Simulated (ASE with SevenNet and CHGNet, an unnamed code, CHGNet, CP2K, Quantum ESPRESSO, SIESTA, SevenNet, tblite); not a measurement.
# Machine-learned potentials runs on P2_1/m (COD entry) CsBC2F8, displaced supercell (96 atoms)

How do the settings of machine-learned potentials change the result for P2_1/m (COD entry) CsBC2F8, displaced supercell (96 atoms)? A plane-wave run serves as the yardstick.

Program: ASE with SevenNet and CHGNet. Level of theory: the method is named at each step. Results are calculated unless marked as measured.

## Step 1: Set-up

The cell holds 96 atoms: 8 Cs, 8 B, 16 C and 64 F. Cell: a = 11.916 Å, b = 15.256 Å, c = 8.300 Å, α = 90.0°, β = 100.5°, γ = 90.0°. It derives from CsBC2F8 (P2_1/m (measured, COD)), repeated 2×2×1. P2_1/m (COD entry) CsBC2F8 (cell 5.958, 7.628, 8.3, 90, 100.5, 90), 2 x 2 x 1 conventional cells; every coordinate displaced by a Gaussian of 0.05 Å. Then every atom was moved at random, 0.05 Å r.m.s. a Cartesian component.

The yardstick, on the same geometry:

* method: Kohn-Sham DFT, PBE, SSSP efficiency 1.3.0 pseudopotentials, plane waves (Quantum ESPRESSO 7.5); sssp-pbe-1.3.0-efficiency, cutoffs 60/480 Ry, Γ point
* r.m.s. force component: 2.664 eV/Å
* longest force: 18.5 eV/Å
* pressure: 6.575 GPa
* gap (highest filled to lowest empty level): 4.784 eV
* time: 7.4 min on 4 MPI ranks of Arm Neoverse V2, shared host
* CPU time: 29 min

## Step 2: SevenNet 0 potential

Method: machine-learned interatomic potential SevenNet 0, trained on PBE(+U) plane-wave data.

run.py

```python
import numpy as np
from ase.io import read
import mlip  # loads the published weights by name

atoms = read("structure.xyz")
atoms.calc = mlip.calc("7net-0")
energy = atoms.get_potential_energy()
forces = atoms.get_forces()
print(f"energy {energy:.6f} eV")
print("forces (eV/A)")
for i, (a, f) in enumerate(zip(atoms, forces)):
    print(f"{i:4d} {a.symbol:2s} {f[0]:10.5f} {f[1]:10.5f} {f[2]:10.5f}")
stress = -atoms.get_stress(voigt=False) * 160.21766
print("stress (GPa, compression positive)")
for row in stress:
    print(" ".join(f"{x:10.4f}" for x in row))
```

structure.xyz

```xyz
96
Lattice="11.91600 0.00000 0.00000 0.00000 15.25600 0.00000 -1.51250 0.00000 8.16072" Properties=species:S:1:pos:R:3 pbc="T T T"
Cs 11.53839 1.84948 1.63492
Cs 4.70598 5.73824 6.32129
B 2.88138 1.97703 6.51944
B 1.57111 5.70422 1.61191
C 3.36193 1.83606 4.79720
C 1.26695 5.68927 3.41567
C 1.35344 1.91387 6.79502
C 3.22951 5.80842 1.34995
F 0.60569 3.06386 6.36756
F 3.74863 6.88412 1.94951
F 3.76912 4.75728 1.87558
F 0.63108 0.80811 6.17465
F 2.58453 1.91219 0.00155
F 1.80032 5.77150 8.15917
F 2.23780 1.94026 3.97411
F 2.34354 5.69751 4.19820
F 3.87514 3.00848 4.44041
F 0.38359 6.74300 3.68905
F 0.49847 4.67657 3.77711
F 3.98734 0.87966 4.54609
F 3.38880 3.12977 7.10431
F 1.05483 6.80555 0.96166
F 0.91189 4.58733 1.07134
F 3.51213 0.83038 7.13582
Cs -0.19018 9.44590 1.85934
Cs 4.68678 13.37631 6.32138
B 2.80570 9.56429 6.46101
B 1.71111 13.27104 1.72705
C 3.09935 9.52173 4.86379
C 1.23834 13.31635 3.39323
C 1.32052 9.57741 6.86268
C 3.25104 13.34244 1.27430
F 0.63585 10.56188 6.24344
F 4.01656 14.47154 1.84440
F 3.82787 12.14164 1.81837
F 0.55405 8.50171 6.22377
F 1.01003 9.62120 8.06410
F 1.75108 13.32779 8.11045
F 2.17213 9.68603 4.06543
F 2.23851 13.34488 4.09562
F 3.97391 10.59331 4.46685
F 0.47167 14.38244 3.70758
F 0.49832 12.29634 3.70333
F 4.12657 8.55221 4.43976
F 3.35387 10.64259 7.00671
F 1.04132 14.45430 1.05453
F 0.99897 12.21121 0.99626
F 3.53130 8.37982 7.14879
Cs 5.75775 1.79090 1.73301
Cs 10.47665 5.76631 6.20500
B 8.83757 2.00189 6.48165
B 7.48344 5.81604 1.68731
C 9.21484 2.02706 4.95462
C 7.26251 5.69979 3.28053
C 7.24843 1.93004 6.76785
C 9.18271 5.78736 1.30066
[... 36 atom lines left out ...]
F 9.32924 10.70102 7.02483
F 7.06968 14.55072 1.17767
F 7.06400 12.32075 1.13695
F 9.25593 8.35434 7.13622
```

Run with:

```bash
OMP_NUM_THREADS=1 python run.py > output.txt
```

Log:

```text
energy -506.159485 eV
forces (eV/A)
   0 Cs    0.18414   -0.11110    0.32766
   1 Cs    0.06839    0.13784   -0.02883
   2 B     1.40814   -1.01762   -1.38567
   3 B     0.53586   -0.29419    1.85924
   4 C    -9.02121    8.31630    6.08042
   5 C    -0.44454    0.73893   -4.42585
   6 C    -3.61874    0.38272   -0.65102
   7 C    -4.88271    0.07618    0.81344
   8 F     0.97874   -1.19597    0.10191
   9 F     1.12497    1.23451   -0.47177
  10 F     2.05459   -2.43009    0.64244
  11 F     1.11801    1.37518    1.21192
  12 F     0.07609   -0.62435   -0.52938
  13 F     1.45648    0.47871   -0.95014
  14 F    -1.27638   -1.56093   -0.68140
  15 F     0.56700    0.51608    1.27331
  16 F     3.30355    1.89246   -0.63708
  17 F     0.70702    1.05496    0.57730
  18 F    -0.53977   -2.15780    0.70715
  19 F     6.36834   -8.40270   -3.51847
  20 F     0.50952    0.72564    0.20189
  21 F    -0.78233    1.41259   -0.28462
  22 F     0.11808   -0.59417   -0.03738
  23 F     0.00921    0.02026   -0.11158
[...]
88 F    -1.36688    1.77727   -1.01293
  89 F    -2.74075    3.19245   -0.90872
  90 F    -1.99840   -2.80407   -1.27615
  91 F     0.05067   -3.97721   -1.76468
  92 F     1.84437    2.48238    1.47336
  93 F    -0.63825    1.01339   -1.08784
  94 F    -3.50669   -5.48111   -3.40640
  95 F     0.68176    0.93974   -0.51545
stress (GPa, compression positive)
    5.7561     0.0019     1.6530
    0.0019     6.4885     0.3280
    1.6530     0.3280     4.7797
```

Hardware: 1 thread of Arm Neoverse V2, shared host.

Banners, paths, timers and routine set-up lines are dropped from the logs unmarked, and long logs keep their key lines alone; longer cuts are marked.

Numbers from this run, and their distance from the reference:

| Property | Result |
| --- | --- |
| r.m.s. force component | 2.477 eV/Å |
| r.m.s. difference of force components | 360.8 meV/Å |
| longest difference of force vectors | 2285 meV/Å |
| force difference over r.m.s. force | 13.54 % |
| slope of forces against the reference's | 0.9232 |
| correlation of force components | 0.9928 |
| pressure | 5.675 GPa |
| pressure difference | -0.8999 GPa |

Length of the force difference by element (eV/Å):

| element | atoms | mean | most |
| --- | --- | --- | --- |
| B | 8 | 1.1 | 2.3 |
| C | 16 | 0.73 | 1.4 |
| Cs | 8 | 0.1 | 0.19 |
| F | 64 | 0.39 | 1.5 |

Local excerpt of 11 atoms (numbers count through the whole input) about F86, picked at random; x, y, z are measured from there.

```
atom      x      y      z  distance (Å)  bonds     Fx     Fy  Fz (eV/Å)
 F86   0.00   0.00   0.00          0.00      3  -0.27   0.23      -3.33
 C80  -0.37   0.08   1.24          1.30      4   8.40  -0.75       2.25
 F83   0.52  -0.99   1.80          2.12      2  -1.79  -0.30       0.13
 F82   0.38   1.11   1.78          2.13      2  -0.68   1.29       0.04
 B76  -1.77   0.08   1.60          2.38      4  -1.83   3.39       3.35
 F95  -2.29  -0.94   1.09          2.71      3  -3.51  -5.48      -3.41
 F94  -2.29   1.29   1.13          2.85      3  -0.64   1.01      -1.09
 F93   1.49  -2.56  -1.19          3.19      3   1.84   2.48       1.47
Cs74   2.75   0.08  -1.88          3.33     13   0.01   0.14       0.05
 F72   1.54   2.80  -1.17          3.41      3   0.06  -0.75       0.26
 F81  -1.26  -2.55  -1.89          3.42      2  -0.71  -0.01       0.59
```

Atoms are counted from 1 here, from 0 in the log.

Forces lie 14 % from the reference's.

## Step 3: SevenNet l3i5 potential

Method: machine-learned interatomic potential SevenNet l3i5, trained on PBE(+U) plane-wave data.

run.py, as its differences from that of step 2:

```diff
@@ -5,3 +5,3 @@
 atoms = read("structure.xyz")
-atoms.calc = mlip.calc("7net-0")
+atoms.calc = mlip.calc("7net-l3i5")
 energy = atoms.get_potential_energy()
```

structure.xyz is that of step 2.

Log:

```text
energy -505.035522 eV
forces (eV/A)
   0 Cs    0.19531   -0.16303    0.31932
   1 Cs    0.05087    0.11348   -0.10549
   2 B     1.69012   -1.27675   -1.65625
   3 B     0.06885   -0.24990    1.94026
   4 C    -8.90354    8.87252    5.54821
   5 C    -0.59986    0.82986   -4.15333
   6 C    -3.49556    0.30079   -0.45831
   7 C    -5.19637    0.12646    0.61369
   8 F     0.72510   -0.92442    0.02774
   9 F     1.39794    1.49007   -0.45130
  10 F     2.49794   -2.80495    0.73540
  11 F     0.93836    1.24267    1.20302
  12 F     0.02826   -0.64590   -0.45494
  13 F     1.64767    0.48090   -1.11633
  14 F    -1.56811   -1.54243   -0.74383
  15 F     0.58638    0.57592    1.14208
  16 F     3.32227    2.22141   -0.47176
  17 F     0.67859    1.32598    0.55174
  18 F    -0.70881   -2.57064    0.73450
  19 F     6.64817   -9.13719   -3.27954
  20 F     0.48561    0.78265    0.23970
  21 F    -0.73016    1.35250   -0.18732
  22 F     0.26799   -0.49094    0.00055
  23 F    -0.03275   -0.00522    0.02378
[...]
88 F    -1.27384    2.10688   -1.09352
  89 F    -3.04528    3.24553   -1.49257
  90 F    -2.17924   -2.79461   -1.95209
  91 F     0.03687   -4.09721   -1.66117
  92 F     2.18057    2.68014    1.42138
  93 F    -1.10596    1.58548   -1.33327
  94 F    -4.45761   -6.85159   -3.89715
  95 F     0.86589    1.12495   -0.64163
stress (GPa, compression positive)
    6.9053     0.0259     2.1829
    0.0259     7.8515     0.2946
    2.1829     0.2946     5.0511
```

Compared with the plane-wave run:

| Property | Result |
| --- | --- |
| r.m.s. force component | 2.69 eV/Å |
| r.m.s. difference of force components | 291.8 meV/Å |
| longest difference of force vectors | 1523 meV/Å |
| force difference over r.m.s. force | 10.95 % |
| slope of forces against the reference's | 1.004 |
| correlation of force components | 0.9941 |
| pressure | 6.603 GPa |
| pressure difference | 0.0279 GPa |

Against the first run (14 %), the force difference from the reference is 11 %.

## Step 4: CHGNet 0.3.0 potential

Method: machine-learned interatomic potential CHGNet 0.3.0, trained on PBE(+U) plane-wave data.

run.py, as its differences from that of step 3:

```diff
@@ -5,3 +5,3 @@
 atoms = read("structure.xyz")
-atoms.calc = mlip.calc("7net-l3i5")
+atoms.calc = mlip.calc("chgnet-0.3.0")
 energy = atoms.get_potential_energy()
```

structure.xyz is that of step 3.

Log:

```text
CHGNet v0.3.0 initialized with 412,525 parameters
CHGNet will run on cpu
energy -532.406494 eV
forces (eV/A)
   0 Cs    0.08158   -0.11574    0.28445
   1 Cs    0.07343    0.13512   -0.05667
   2 B     1.58465   -1.14445   -0.14364
   3 B     0.80323   -0.08888    0.94180
   4 C    -8.99267    9.63427    3.59610
   5 C    -1.25474    1.06868   -2.84803
   6 C    -4.11480    0.26351   -0.28898
   7 C    -4.28132    0.41505    0.23273
   8 F     1.01348   -1.27726    0.04520
   9 F     0.95045    1.36991   -0.33649
  10 F     2.03967   -2.84168    0.83107
  11 F     1.21071    1.65672    1.37519
  12 F     0.21185   -0.68016   -0.85425
  13 F     1.08413    0.42966   -0.82059
  14 F    -1.57474   -1.89239   -0.39752
  15 F     0.71446    0.53884    0.94059
  16 F     3.49913    2.01679   -0.02000
  17 F     0.96124    0.97683    0.26905
  18 F    -0.61630   -2.51169    0.55825
  19 F     6.85102   -9.45234   -3.11054
  20 F     0.32311    0.64126    0.06014
  21 F    -0.57588    1.30947   -0.07595
  22 F     0.20687   -0.66488    0.12399
  23 F    -0.19684    0.17947   -0.28359
[...]
88 F    -1.93957    2.17202   -0.54651
  89 F    -3.07506    3.09809   -1.23969
  90 F    -2.58965   -2.79248   -1.63059
  91 F    -0.36534   -4.67336   -1.23584
  92 F     1.58475    2.50893    1.35386
  93 F    -0.66056    0.87731   -0.50376
  94 F    -3.60758   -5.89088   -2.79368
  95 F     0.35180    1.04667   -0.72288
stress (GPa, compression positive)
    6.2644    -0.0520     1.7033
   -0.0520     7.4671     0.2800
    1.7033     0.2800     4.8671
```

Hardware: 1 thread.

Compared with the plane-wave run:

```
r.m.s. force component                  : 2.702 eV/Å
r.m.s. difference of force components   : 572.7 meV/Å
longest difference of force vectors     : 3114 meV/Å
force difference over r.m.s. force      : 21.5 %
slope of forces against the reference's : 0.9912
correlation of force components         : 0.9773
pressure                                : 6.199 GPa
pressure difference                     : -0.3752 GPa
```

Against the first run (14 %), the force difference from the reference is 21 %.

## Step 5: The ladder

Differences are against the plane-wave reference, forces as r.m.s. over components; share is that over the reference's r.m.s. force, slope the least-squares factor from reference forces to these. Total energies of different programs have different zeros and aren't compared.

| run | Δ force, r.m.s. (meV/Å) | share (%) | slope | Δ pressure (GPa) | cores | CPU time | memory (GiB) |
| --- | --- | --- | --- | --- | --- | --- | --- |
| reference | - | - | - | - | 4 | 29 min | 4.7 |
| SevenNet 0 potential | 361 | 13.5 | 0.923 | -0.900 | 1 | - | - |
| SevenNet l3i5 potential | 292 | 11.0 | 1.004 | 0.0279 | 1 | - | - |
| CHGNet 0.3.0 potential | 573 | 21.5 | 0.991 | -0.375 | 1 | - | - |

CPU time is summed over cores on a shared host, where runs went side by side, so it is rough. Memory under MPI is the largest rank's times the ranks.

A second geometry, displaced anew (every atom was moved at random, 0.08 Å r.m.s. a Cartesian component), gives an energy difference that all programs can be tested on. The reference puts it at 208.9 meV/atom.

```csv
run,energy less the first geometry's (meV/atom),error (meV/atom),force share at the second geometry (%)
SevenNet 0 potential,200.1,-8.84,11.3
SevenNet l3i5 potential,216.2,7.27,11.4
CHGNet 0.3.0 potential,208.3,-0.656,15.5
```

## Step 6: Outcome

| Property | Result |
| --- | --- |
| nearest in forces | SevenNet l3i5 potential, 11 % |

What this shows: Machine-learned potentials differ by 11 % (SevenNet l3i5 potential) to 21 % (CHGNet 0.3.0 potential); they were trained on other programs' data. The energy difference between the two geometries, 209 meV/atom in the reference, is met best by CHGNet 0.3.0 potential (-0.656) and worst by SevenNet 0 potential (-8.84). The reference's pressure holds the uncorrected Pulay stress of its 60 Ry basis, so small pressure differences, and their order, may be the reference's own error. In our tests on small cells the SSSP efficiency potentials stood apart from two norm-conserving sets, for C–F bonds most and for P–O bonds less, so differences between them and other runs here needn't be the other run's error. Machine-learned potentials mimic data converged in k, so the reference's own k-point error enters their differences. The published positions, changed by the recipe (random displacements or longer bonds to H), lie far from the minimum at this level of theory. The reference's pressure of 6.6 GPa belongs to a cell and atoms that aren't relaxed at this level. The electronic-structure runs sample only Γ, in a cell whose shortest periodic width is 8 Å. Spin–orbit coupling is left out, which matters for the levels of the heavy elements.

[Also dropped from logs without a mark: logging warnings of Python, and SIESTA's first energy breakdown and zero terms.]

[Logs are printed without paths, hosts, clocks, repeated set-up lines and the standing remarks that a program may print on its own settings, such as how far it seeks lower states.]

[Hosts, paths, dates, database ids (printed as entryN), source tags and the programs' standing remarks are cut or masked in the printed files.]
